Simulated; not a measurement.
Records of electronic-structure calculations.

**Hf (hcp) as a reference phase**

It takes space group P6_3/mmc (No. 194, hexagonal). The conventional cell has a = 3.205 Å, b = 3.205 Å, c = 5.065 Å, α = 90.00°, β = 90.00°, γ = 120.00°. Hf has 12 Hf at 3.14 to 3.20 Å nearest.

```yaml
method: plane-wave PAW DFT, PBE; relaxation of a reference phase for chemical potentials; PAW set soft_1
program: unnamed code
settings: cutoff 420 eV, 14×14×8 k-mesh, smearing width 0.05 eV, PAW set soft 1
cost: 1 run, 22 s in all on 2 threads of Arm Neoverse V2, shared host (the runs of this entry)
volume_per_atom_start_and_end: 22.38 and 22.53 Å³
cell_vectors_at_the_end_lengths: 3.205, 3.205, 5.065 Å
```

The cell grew by 0.7 % in volume. The energy per atom is on the program's own zero and has a meaning only in differences between runs alike.

[Logs are printed without paths, hosts, clocks, repeated set-up lines and the standing remarks that a program may print on its own settings, such as how far it seeks lower states.]

[Hosts, paths, dates, database ids (printed as entryN), source tags and the programs' standing remarks are cut or masked in the printed files.]
